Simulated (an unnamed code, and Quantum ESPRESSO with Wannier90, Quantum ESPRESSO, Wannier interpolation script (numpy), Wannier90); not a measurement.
# Do two codes agree on the Hall response of MnV?

The same cell of MnV goes through two programs. Which numbers are robust?

Method: PBE, plane waves, spinors with spin–orbit coupling; Wannier interpolation, in the unnamed code, and Quantum ESPRESSO with Wannier90.

## 1. The structure

Symmetry: Cmmm, No. 65, orthorhombic system. Conventional cell: a = 2.878 Å, b = 4.167 Å, c = 3.969 Å, α = 90.00°, β = 90.00°, γ = 90.00°. Nearest to Mn lie 4 V at 2.45 Å and 4 Mn at 2.53 Å. V has 4 Mn at 2.45 Å and 4 V at 2.53 Å nearest. Farther neighbours are not listed.

The cell is taken from the Materials Project. The cell comes from a database of computed structures and need not be a phase that has been made.

## 2. The state with spin–orbit coupling, the unnamed code

Without spin–orbit coupling the anomalous Hall conductivity of a collinear magnet vanishes, so the run uses two-component states. It also sets the energy scale for the windows of the Wannier step. With the coupling on, the direction of the moments lowers the symmetry and decides which components may be finite. A path through the zone is solved too, as a test for the model.

Starting order: parallel moments, majority spin along (0.00, 0.00, 1.00).

Contents of input.yaml:

```yaml
crystal:
  lattice:
    - [1.439118, -2.083578, 0.0]
    - [1.439118, 2.083578, 0.0]
    - [0.0, 0.0, 3.969126]
  atoms:
    - { symbol: Mn, position: [0.0, 0.0, 0.0], spin: 3.5, spin_axis: [0.0, 0.0, 1.0] }
    - { symbol: V, position: [0.5, 0.5, 0.5] }
kpoints:
  mp_grid: { grid: [9, 9, 5] }
  band_path:
    path:
      - [0.0, 0.0, 0.0]
      - [-0.5, 0.5, 0.0]
      - [-0.369265077, 0.630734923, 0.0]
      - [0.369265077, 0.369265077, 0.0]
      - [0.0, 0.0, 0.0]
      - [0.0, 0.0, 0.5]
    npoints: 15
scf:
  occupations: { method: fermi_dirac, width: 0.05 }
  n_extra_bands: 26
  max_iter: 120
hamiltonian:
  xc: pbe
  pseudopotentials: { kind: nc_fr }
magnetization:
  noncollinear: true
  spin_orbit: true
basis:
  ecutwfc: 1040.0
output:
  write_bands: true
  eigenvalues: true
checkpoint:
  write: ck
```

Run with:

```sh
$ dft run input.yaml --threads 2 --pin off --max-ram 6144MiB --backend cpu --events-out ev --progress --plain --runs-dir out
```

Numbers of over 12 decimals in the logs are rounded to 6 here.

What it wrote:

```text
Warning: basis.ecutwfc = 1040 eV is below the records' recommended 1306.14654 eV, and the density's cutoff is lower with it unless basis.ecutrho_ratio is high enough to keep the records' density cutoff: compare with a run at a higher cutoff
scf.n_extra_bands = 26 over 28 filled bands (N_el = 28.0): the run solves 54 bands
Engine: dft, aarch64-unknown-linux-gnu
Pseudopotentials: kind: nc_fr
[...]
k-point 0: bands = [... 24 lower, 17.9914, 18.0908, 18.6096, 18.6358, 19.2922, 19.4860, 19.5031, 19.6455, ... 22 higher]
  k-point 1: bands = [... 24 lower, 18.1326, 18.1439, 18.4498, 18.4844, 18.9637, 19.0888, 19.2714, 19.4646, ... 22 higher]
  k-point 2: bands = [... 24 lower, 18.1199, 18.1838, 18.4397, 18.4613, 18.7057, 18.8406, 18.9626, 19.1040, ... 22 higher]
  k-point 74: bands = [... 24 lower, 17.7178, 17.8253, 18.8140, 18.9330, 19.5982, 19.6030, 20.2620, 20.3143, ... 22 higher]
[key lines of the parts left out:]
SCF converged after 29 iterations
Magnetization: |M| = 0.0904 μB,  M = (+0.0000, -0.0000, +0.0904) μB
Free energy (F): -4971.797507 eV
Fermi energy:    18.906317 eV
```

Wall time 97 s (2 threads of Arm Neoverse V2, shared host); peak memory 0.68 GiB.

Numbers from this step:

| Item | Value |
| --- | --- |
| Fermi energy | 18.91 eV |
| magnetization | 0.09043 μB |

The largest moment ends at 0.15 μB, far under the largest typed one.

The cutoff lies under the one recommended for these potentials, to save time; total energies need not be converged at it.

## 3. Wannier functions

Hall sums need up to millions of k-points, far too many to solve directly. Wannier functions carry the Hamiltonian from a coarse mesh to any point. States in the frozen window are kept exactly on the mesh, and the wide outer window gives the s and p orbitals states to project on.

Trial orbitals: Mn 4s, Mn 4p, Mn 3d, V 4s, V 4p and V 3d (36 spinor functions). The windows are counted from the Fermi energy of the run before: outer to 47.7 eV above it, frozen to 3.0 eV.

input.yaml, the sections that differ from step 2:

```yaml
kpoints:
  mp_grid: { grid: [9, 9, 5] }
checkpoint:
  read: ck
  post_process_only: true
output:
  wannier:
    kmesh: [6, 6, 4]
    projections:
      - { species: Mn, l: s, shell: 4 }
      - { species: Mn, l: p, shell: 4 }
      - { species: Mn, l: d, shell: 3 }
      - { species: V, l: s, shell: 4 }
      - { species: V, l: p, shell: 4 }
      - { species: V, l: d, shell: 3 }
    seedname: w
    disentanglement:
      window: [11.04, 66.63]
      frozen_window: [11.04, 21.91]
      conv_tol: 1.0e-07
      mix: 0.5
    minimise: true
    conv_tol: 1.0e-05
    max_iter: 1500
    write_tb: true
    ahc: { kmesh: [18, 18, 12], sigma_tolerance_s_per_cm: 50.0 }
# crystal, scf, hamiltonian, magnetization, basis: as in step 2
```

What it wrote:

```text
[...]
Mn: the file doesn't list 4p, so it is added from the neutral free atom
V: the file doesn't list 4p, so it is added from the neutral free atom
[...]
Crystal: 2 atoms, lattice volume = 23.803 Å³
Basis set: ecut = 1040 eV, 1821 PW (Γ)
Bands: 54, of which v1, the nominal top of the filled ones, is band 28 counted from 1 (27 counted from 0)
Symmetry: 4 space group operations + 4 with time reversal
[...]
WARN: <dir> 1046 periodic images of 976 elements of H(R) lie 4.88e-4 to 1.95e-3 Å beyond their element's nearest image, near the 9.77e-4 Å window within which an element is shared among its images; whether they share it moves the interpolated H(k) by 1.5e-2 eV (Frobenius norm, root mean square over the Brillouin zone); at the model's own mesh points H(k) does not change
[key lines of the parts left out:]
Magnetization: |M| = 0.0904 μB,  M = (+0.0000, -0.0000, +0.0904) μB
Free energy (F): -4971.797507 eV
Fermi energy:    18.906317 eV
```

The job ended after 3.6 min (2 threads; peak memory 1.8 GiB).

Read from the output:

```yaml
gauge_invariant_spread: 23.56 Å²
total_spread: 28.73 Å²
line_searches_of_the_spread: 40
subspace_iterations: 110
mean_miss_of_frozen_states_between_mesh_points: 0.003284 eV
```

The run warns that some states missed the solver's threshold; the test on the path below shows whether that reached the model.

## 4. Sums over the zone

The Berry curvature peaks sharply where spin–orbit coupling splits states near the Fermi energy, so the sum is repeated on finer meshes, and a temperature smooths the occupation step.

A script picks the subspace from the projections, lowers the spread by a short descent, and takes spin and orbital operators from the orthonormalised projections. Pairs of states closer than 0.02 eV are damped in the spin and orbital sums (the key broadening serves the optics alone). Meshes are rounded to multiples of the Wannier mesh, and the results are averaged over the point group, which imposes its zeros and equalities. The tops of the windows are set anew from the energies on the Wannier mesh. Vectors are given as (σ_yz, σ_zx, σ_xy). The axis is that of the majority spin, which the programs print as a positive magnetization (up less down electrons); the magnetic moment of electrons points against their spin, so papers that count along it give the other sign.

Contents of berry.in:

```
seed = w
model = projections
fermi_energy = 18.90632
temperature = 300
threads = 2
electrons = 12
moments = 0.000 -0.000 0.152  0.000 0.000 -0.059
meshes = 18 18 12  36 36 24  54 54 36
reduce_mesh = true
outer_window = 11.04 65.54
frozen_window = 11.04 21.91
subspace_iterations = 15
spread_steps = 150
start = atomic
broadening = 0.1
plane = -0.5 -0.5 -0.0  1 0 0  0 1 0
plane_points = 61
node_window = 0.2
node_mesh = 14
tight_binding_limit = true
bands_file = bands.tsv
path = 0 0 0  -0.5 0.5 0  -0.36926508 0.63073492 0  0.36926508 0.36926508 0  0 0 0  0 0 0.5
check_window = 1.5
```

Run with:

```sh
$ python berry.py berry.in
```

What it wrote:

```text
Wannier interpolation of Berry-phase quantities

 bands 88, functions 36, k-points 144 (6 6 4), neighbours 8
 states in the outer window: 60 to 71; frozen: 18 to 24
 subspace: Omega_I = 23.8912 A^2 after 15 iterations; least singular value of the projections 4.28e-02; spread descent 47 steps; share on the trial orbitals 0.9892
 total spread 38.5837 A^2
   n      centre (A)                     spread (A^2)
   1    0.0000    0.0000    0.0000     1.4484
   2    0.0000    0.0000    0.0000     1.4493
   3    0.0000    0.0000    0.0000     1.7304
   4    0.0000    0.0000    0.0000     1.7316
   5    0.0000    0.0000    0.0000     1.6732
   6    0.0000    0.0000    0.0000     1.6788
[...]
sums are averaged over 8 operations of the point group (4 with time reversal)
 Fermi level of the model for 12 electrons at 300 K: 18.9183 eV (+12 meV from the typed one)

 bands on the path within 1.5 eV of the Fermi level: miss against the run's own, r.m.s. 11.1 meV, largest 100 meV (1256 levels)
 model ready after 21 s

 anomalous Hall conductivity at the Fermi level (S/cm)
   mesh            T = 0: yz          zx          xy    |  T: yz          zx          xy       seconds   points summed
   18   18   12          0.0         0.0       294.8  |         0.0         0.0       148.3       4.9      3888
   36   36   24          0.0         0.0       -85.2  |         0.0         0.0        25.6       9.0      7488
   54   54   36          0.0         0.0        38.6  |         0.0         0.0        -3.4      21.6     18000
 mesh 18 18 12: spin Hall z:xy x:yz y:zx    -176.3    -113.3    -524.3; orbital    5985.9    3452.1    6371.5; Nernst   0.000   0.000   1.848
 mesh 36 36 24: spin Hall z:xy x:yz y:zx    -114.7    -223.4    -331.9; orbital    5905.8    3684.1    6426.3; Nernst   0.000   0.000   0.272
 mesh 54 54 36: spin Hall z:xy x:yz y:zx    -116.9    -187.6    -302.5; orbital    5898.2    3700.3    6442.7; Nernst   0.000   0.000  -0.116
 without the off-diagonal position elements, mesh 36 36 24, at T:         0.0         0.0        25.8
 largest part removed by the averaging on the shifted mesh 18 18 12 (noise of model and mesh): ahc 43, shc 50, ohc 449

 at the Fermi level, T = 300 K: states below 12.001, density of states 1.798 /eV a cell
 anomalous Nernst conductivity yz zx xy (A/(m K)):     0.000     0.000    -0.116
 plasma energies xx yy zz (eV):    5.793    6.353    6.106
 spin moment of the model (muB):    0.000    0.000    0.087
 orbital moment about the atoms (muB):   0.0000   0.0000   0.0054
 spin Hall conductivity ((hbar/e) S/cm); rows current, columns field
   x         0.0        0.0        0.0
             0.0        0.0     -187.6
             0.0      120.3        0.0
   y         0.0        0.0      263.6
             0.0        0.0        0.0
          -302.5        0.0        0.0
   z         0.0     -116.9        0.0
           128.3        0.0        0.0
             0.0        0.0        0.0
 orbital (atom-centred) Hall conductivity ((hbar/e) S/cm); rows current, columns field
   x         0.0        0.0        0.0
             0.0        0.0     3700.3
             0.0    -6448.3        0.0
   y         0.0        0.0    -6337.0
             0.0        0.0        0.0
          6442.7        0.0        0.0
   z         0.0     5898.2        0.0
         -5827.0        0.0        0.0
             0.0        0.0        0.0
[...]
curvature map on 61 x 61 points: largest |Omega| x y z (A^2)        0.0        0.0       84.6

 touching points of neighbouring bands within 0.2 eV: 25 found (8 s; the search isn't exhaustive)
    k (fractional)              lower band  E-EF (eV)  Chern number
  -0.4342   0.4278   0.0000        9       0.146 line or unresolved
   0.4278  -0.4342   0.0000        9       0.146 line or unresolved
   0.2814  -0.1681   0.5000       15       0.129 line or unresolved
  -0.1681   0.2814   0.5000       15       0.129 line or unresolved
  -0.0459   0.1359   0.0000       13      -0.055 line or unresolved
   0.1359  -0.0459   0.0000       13      -0.055 line or unresolved
  -0.1327   0.2188   0.3680       15       0.004 line or unresolved
   0.2188  -0.1327   0.3680       15       0.004 line or unresolved
   0.0400  -0.1327   0.0000       13      -0.076 line or unresolved
  -0.1327   0.0400   0.0000       13      -0.076 line or unresolved
  -0.1267   0.0290   0.0000       13      -0.113 line or unresolved
   0.0290  -0.1267   0.0000       13      -0.113 line or unresolved
   0.1416  -0.2351   0.5000       15      -0.037 line or unresolved
  -0.2351   0.1416   0.5000       15      -0.037 line or unresolved
   0.1033   0.1033  -0.0892       13      -0.121 line or unresolved
  -0.0539  -0.2102   0.0000       15       0.182 line or unresolved
  -0.2102  -0.0539   0.0000       15       0.182 line or unresolved
  -0.0537   0.0986   0.0000       12      -0.138 line or unresolved
   0.0986  -0.0537   0.0000       12      -0.138 line or unresolved
   0.1498   0.1475   0.0000       15      -0.174 line or unresolved
   0.0267  -0.1167   0.0000       12      -0.144 line or unresolved
  -0.1167   0.0268   0.0000       12      -0.144 line or unresolved
  -0.1033  -0.1033  -0.0892       13      -0.121 line or unresolved
  -0.1033  -0.1033   0.0892       13      -0.121 line or unresolved
   0.0000   0.0000   0.4565       15       0.083 line or unresolved

 done after 75 s
```

It took 75 s on 2 threads; peak memory 0.72 GiB.

The model follows the run's bands within 1.5 eV of the Fermi energy to 11 meV r.m.s. and 100 meV at worst, inside the 50 and 400 meV that were set as limits.

On the meshes from coarse to fine the Hall conductivity along the spin axis at 300 K reads 148, 26 and -3 S/cm. The value is small, and the last step changes it by about 29.

On the meshes from coarse to fine the spin Hall component z:xy at 300 K reads -176, -115 and -117 (hbar/e) S/cm. The last step changes it by about 2 %.

T = 300 K, mesh [54, 54, 36]. Anomalous Hall conductivity, xy against shift of the Fermi energy, zero at the neutral filling:

shift of the Fermi energy (eV), anomalous Hall conductivity, xy (S/cm) and a bar from the least value:
```
    -1.50       -238 
    -1.40         50 ######################
    -1.30        156 ##############################
    -1.20         27 ####################
    -1.10       -109 ##########
    -1.00       -129 ########
    -0.90         60 #######################
    -0.80         16 ###################
    -0.65        -31 ################
    -0.55        111 ###########################
    -0.45         74 ########################
    -0.35         56 ######################
    -0.25        116 ###########################
    -0.15       -172 #####
    -0.05        -36 ###############
     0.00         -3 ##################
     0.05        -18 #################
     0.15        -71 #############
     0.25       -144 #######
     0.35       -134 ########
     0.45       -198 ###
     0.55       -208 ##
     0.65        109 ##########################
     0.80         13 ###################
     0.90          5 ###################
     1.00          8 ###################
     1.10        -16 #################
     1.20       -151 #######
     1.30       -204 ###
     1.40        -38 ###############
     1.50        -37 ###############
```

T = 300 K, mesh [54, 54, 36]. Spin Hall conductivity, z:xy against shift of the Fermi energy, zero at the neutral filling:

```tsv
shift of the Fermi energy (eV)	spin Hall conductivity, z:xy ((hbar/e) S/cm)
-1.50	-343
-1.40	-215
-1.30	-263
-1.20	-277
-1.10	-253
-1.00	-185
-0.90	-107
-0.80	-93.6
-0.65	-44
-0.55	-196
-0.45	-243
-0.35	-250
-0.25	-290
-0.15	-241
-0.05	-119
0.00	-117
0.05	-114
0.15	-90.3
0.25	-90
0.35	-144
0.45	-67.3
0.55	-5.5
0.65	-69.6
0.80	-91
0.90	-42.4
1.00	-34.2
1.10	-35.7
1.20	-83.7
1.30	-26.6
1.40	71.4
1.50	111
```

## 5. The state with spin–orbit coupling, Quantum ESPRESSO

The second program starts from the same cell and the same pattern of moments (typed as fractions of the valence charge, somewhat larger).

Starting order: parallel moments, majority spin along (0.00, 0.00, 1.00).

Contents of scf.in:

```
&control
  calculation = 'scf', prefix = 'w', outdir = './tmp', pseudo_dir = './pseudo'
/
&system
  ibrav = 0, nat = 2, ntyp = 2
  ecutwfc = 82
  occupations = 'smearing', smearing = 'fd', degauss = 0.003675
  nbnd = 55
  noncolin = .true., lspinorb = .true.
  starting_magnetization(1) = 0.350, angle1(1) = 0.0000, angle2(1) = 0.0000
/
&electrons
  conv_thr = 1e-09, mixing_beta = 0.4, mixing_mode = 'plain', electron_maxstep = 100
/
CELL_PARAMETERS angstrom
 1.43911800 -2.08357800 0.00000000
 1.43911800 2.08357800 0.00000000
 0.00000000 0.00000000 3.96912600
ATOMIC_SPECIES
 Mn 1.0 Mn.upf
 V 1.0 V.upf
ATOMIC_POSITIONS crystal
 Mn 0.00000000 0.00000000 0.00000000
 V 0.50000000 0.50000000 0.50000000
K_POINTS automatic
 9 9 5 0 0 0
```

Run with:

```sh
$ OMP_NUM_THREADS=1 mpirun -n 2 pw.x -nk 2 -in scf.in > scf.out
```

What it wrote:

```text
[excerpt: banner, timings and solver notes left out]
Program PWSCF v.7.5 starts
     bravais-lattice index     =            0
     lattice parameter (alat)  =       4.7853  a.u.
     unit-cell volume          =     160.6304 (a.u.)^3
     number of atoms/cell      =            2
     number of atomic types    =            2
     number of electrons       =        28.00
     number of Kohn-Sham states=           55
[...]
Called by *egterg:
     Called by h_psi:
     General routines
     Parallel routines
=------------------------------------------------------------------------------=
   JOB DONE.
=------------------------------------------------------------------------------=
=------------------------------------------------------------------------------=
   JOB DONE.
=------------------------------------------------------------------------------=
[key lines of the parts left out:]
total magnetization       =     0.00     0.00     0.09 Bohr mag/cell
!    total energy              =    -365.42365506 Ry
the Fermi energy is    18.9067 ev
convergence has been achieved in  22 iterations
```

This step gave:

```yaml
fermi_energy: 18.91 eV
magnetization: 0, 0, 0.09 μB
absolute_magnetization: 0.24 μB
```

The largest moment ends at 0.16 μB, far under the largest typed one.

## 6. Non-self-consistent run

This interface needs every point of a uniform mesh, without symmetry, and many empty states for the outer window.

Contents of nscf.in:

```
&control
  calculation = 'nscf', prefix = 'w', outdir = './tmp', pseudo_dir = './pseudo', verbosity = 'low'
/
&system
  ibrav = 0, nat = 2, ntyp = 2
  ecutwfc = 82
  occupations = 'smearing', smearing = 'fd', degauss = 0.003675
  nbnd = 90
  noncolin = .true., lspinorb = .true.
  starting_magnetization(1) = 0.350, angle1(1) = 0.0000, angle2(1) = 0.0000
  nosym = .true., noinv = .true.
/
&electrons
  conv_thr = 1e-09, mixing_beta = 0.4, mixing_mode = 'plain', electron_maxstep = 100, diago_full_acc = .true.
/
CELL_PARAMETERS angstrom
 1.43911800 -2.08357800 0.00000000
 1.43911800 2.08357800 0.00000000
 0.00000000 0.00000000 3.96912600
ATOMIC_SPECIES
 Mn 1.0 Mn.upf
 V 1.0 V.upf
ATOMIC_POSITIONS crystal
 Mn 0.00000000 0.00000000 0.00000000
 V 0.50000000 0.50000000 0.50000000
K_POINTS crystal
144
 0.0000000000 0.0000000000 0.0000000000 0.00694444
 0.0000000000 0.0000000000 0.2500000000 0.00694444
 0.0000000000 0.0000000000 0.5000000000 0.00694444
 ... (the rest of the uniform mesh)
```

Run with:

```sh
$ OMP_NUM_THREADS=1 mpirun -n 2 pw.x -nk 2 -in nscf.in > nscf.out
```

What it wrote:

```text
[excerpt: banner, timings and solver notes left out]
[banner, memory and clock lines left out]
     bravais-lattice index     =            0
     lattice parameter (alat)  =       4.7853  a.u.
     unit-cell volume          =     160.6304 (a.u.)^3
     number of atoms/cell      =            2
     number of atomic types    =            2
     number of electrons       =        28.00
     number of Kohn-Sham states=           90
     kinetic-energy cutoff     =      82.0000  Ry
     charge density cutoff     =     328.0000  Ry
[...]
new r_m :   0.3993 (alat units)  1.9109 (a.u.) for type    2
     The potential is recalculated from file :
     ./tmp/w.save/charge-density
     Starting wfcs are   40 randomized atomic wfcs +   50 random wfcs
     Band Structure Calculation
     End of band structure calculation
     Number of k-points >= 100: set verbosity='high' to print the bands.
     the Fermi energy is    18.9432 ev
     (compare with:    18.9067 eV, computed in scf)
     XML data file, pseudopotentials, collected wavefunctions
```

(Continued in part 2 of 2.)

[Logs and program files are shortened in this print: banners, set-up blocks, solver, clock and traceback lines can be left out without a mark of their own.]

[Logs are printed without paths, hosts, clocks, repeated set-up lines and the standing remarks that a program may print on its own settings, such as how far it seeks lower states.]

[Hosts, paths, dates, database ids (printed as entryN), source tags and the programs' standing remarks are cut or masked in the printed files.]

[Where a cell is said to come from a database of computed structures, the database is the Materials Project.]

[Lattice constants of own cells that a recipe calls measured were typed without a cited source.]
